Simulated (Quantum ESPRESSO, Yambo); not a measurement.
An input for Quantum ESPRESSO 7.5 (MoS2 (P6_3/mmc)):

```
&control
  calculation = 'nscf'
  prefix = 'x'
  outdir = 'o'
  pseudo_dir = 'pseudo'
/
&system
  ibrav = 0
  nat = 6
  ntyp = 2
  ecutwfc = 72.0
  nbnd = 269
  force_symmorphic = .true.
/
&electrons
  conv_thr = 1e-9
  electron_maxstep = 80
  diago_full_acc = .true.
  diago_thr_init = 5e-6
/
ATOMIC_SPECIES
  Mo 95.95 Mo.upf
  S 32.06 S.upf
CELL_PARAMETERS angstrom
  3.1056200000 -0.0000000000 0.0000000000
  -1.5528100000 2.6895458145 0.0000000000
  0.0000000000 0.0000000000 12.0775200000
ATOMIC_POSITIONS crystal
  Mo 0.3333333333 0.6666666667 0.2500000000
  Mo 0.6666666667 0.3333333333 0.7500000000
  S 0.3333333333 0.6666666667 0.6230000000
  S 0.6666666667 0.3333333333 0.1230000000
  S 0.3333333333 0.6666666667 0.8770000000
  S 0.6666666667 0.3333333333 0.3770000000
K_POINTS automatic
  6 6 2 0 0 0
```

The database entry behind the starting cell differs from later determinations by our own check (about 0.3 % long), so it need not match the best structure at ambient conditions.

```sh
OMP_NUM_THREADS=1 mpirun -n 8 pw.x -nk 4 -in pw.in > pw.out
```

Estimate wall time and host memory on 8 MPI ranks of Arm Neoverse V2, shared host.

It took 45 s; on shared hardware allow 22 s to 90 s. Peak host memory was 1.1 GiB.

[Paths, hosts, dates, memory and timing lines, banners, echoed tables and standing remarks are left out of the program output.]

[Logs are printed without paths, hosts, clocks, repeated set-up lines and the standing remarks that a program may print on its own settings, such as how far it seeks lower states.]

[Runs of the session that timed out or met a known fault of the program may be left out.]

[Hosts, paths, dates, database ids (printed as entryN), source tags and the programs' standing remarks are cut or masked in the printed files.]
